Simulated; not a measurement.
# Gap against volume in glassy 58SiO2-11Na2O-13BaO-18CaO (mol %) (102 atoms)

Density of this cell: 3.33 g/cm³. The cell holds 102 atoms: 22 Si, 8 Na, 5 Ba, 7 Ca and 60 O. Its edges and angles: a = 10.655 Å, b = 11.553 Å, c = 11.108 Å, α = 87.2°, β = 88.0°, γ = 85.7°. The starting structure: 102 atoms (22 Si, 8 Na, 5 Ba, 7 Ca, 60 O) placed at random at 3.02 g/cm³, melted at 4000 K for 10 ps at fixed volume with the Morse and Coulomb pair potential with partial charges (Pedone, Malavasi, Menziani, Cormack and Segre, J. Phys. Chem. B 110, 11780 (2006)). Quenched from 4000 K to 300 K at 50 K/ps and fixed volume, held 10 ps at zero pressure.

Calculated with an electronic-structure code: Kohn-Sham DFT, LDA, PAW (set soft_2), plane waves; cutoff 420 eV, Γ point, fixed occupations. The relaxed cell was scaled evenly and the atoms were relaxed at each volume. The gap is that between the highest filled and the lowest empty Kohn-Sham level on the run's k-points.

| volume (Å³/atom) | gap (eV) |
| --- | --- |
| 12.010 | 3.446 |
| 12.544 | 3.404 |
| 12.944 | ? |
| 13.345 | 3.307 |
| 13.745 | 3.280 |
| 14.145 | 3.254 |

**Question.** Fit a straight line in ln V to the rows given and interpolate to the withheld row.

**Working.**

A volume deformation potential makes the spacing linear in u = ln(V/V0), with V0 = 13.345 Å³ the relaxed volume; v is the spacing.

```
u = ln(V/V0)  v (eV)
   -0.105361  3.4459
  -0.0618752  3.4043
           0  3.3066
   0.0295587  3.2799
   0.0582687  3.2541
```

With n = 5: mean u = -0.0158817, mean v = 3.33816, Σ(u − ū)² = 0.017937, Σ(u − ū)(v − v̄) = -0.022064. Slope b = -0.022064 / 0.017937 = -1.2301; intercept a = v̄ − b ū = 3.3186.

At the withheld volume u = -0.03046, and v = a + b u.

Prediction at 12.944: 3.356 eV. The run gave 3.329 eV, so the fit is high by 0.027 eV (0.83 % of the value).

The slope, -1.23 eV, says that the spacing narrows on expansion. Among the rows given, the largest miss of the fit is at 13.345, by 0.012 eV (6.3 % of the range of the table).

Limits: The table spans 16 % in volume, wide for a linear law. Local or semilocal functionals tend to put gaps under measured ones. Only the Γ point is sampled. Atoms move by up to 1.7 Å in these relaxations, so the structure changes along the series. Defect or tail levels can set the spacing of a disordered cell. Spin–orbit coupling is left out, which matters for the levels of the heavy elements.

Wall times in the study that this comes from, which may hold more runs than are used here (LDA, Ba5Na8Ca7Si22O60, 102 atoms, k-mesh 1×1×1, cutoff 420 eV), all on 4 threads of Arm Neoverse V1, shared host:

| run | runs | wall time |
| --- | --- | --- |
| SCF and DOS | 1 | 35 s |
| relaxation of atoms | 5 | 2.5 to 6.8 min each |

[Logs are printed without paths, hosts, clocks, repeated set-up lines and the standing remarks that a program may print on its own settings, such as how far it seeks lower states.]

[Hosts, paths, dates, database ids (printed as entryN), source tags and the programs' standing remarks are cut or masked in the printed files.]
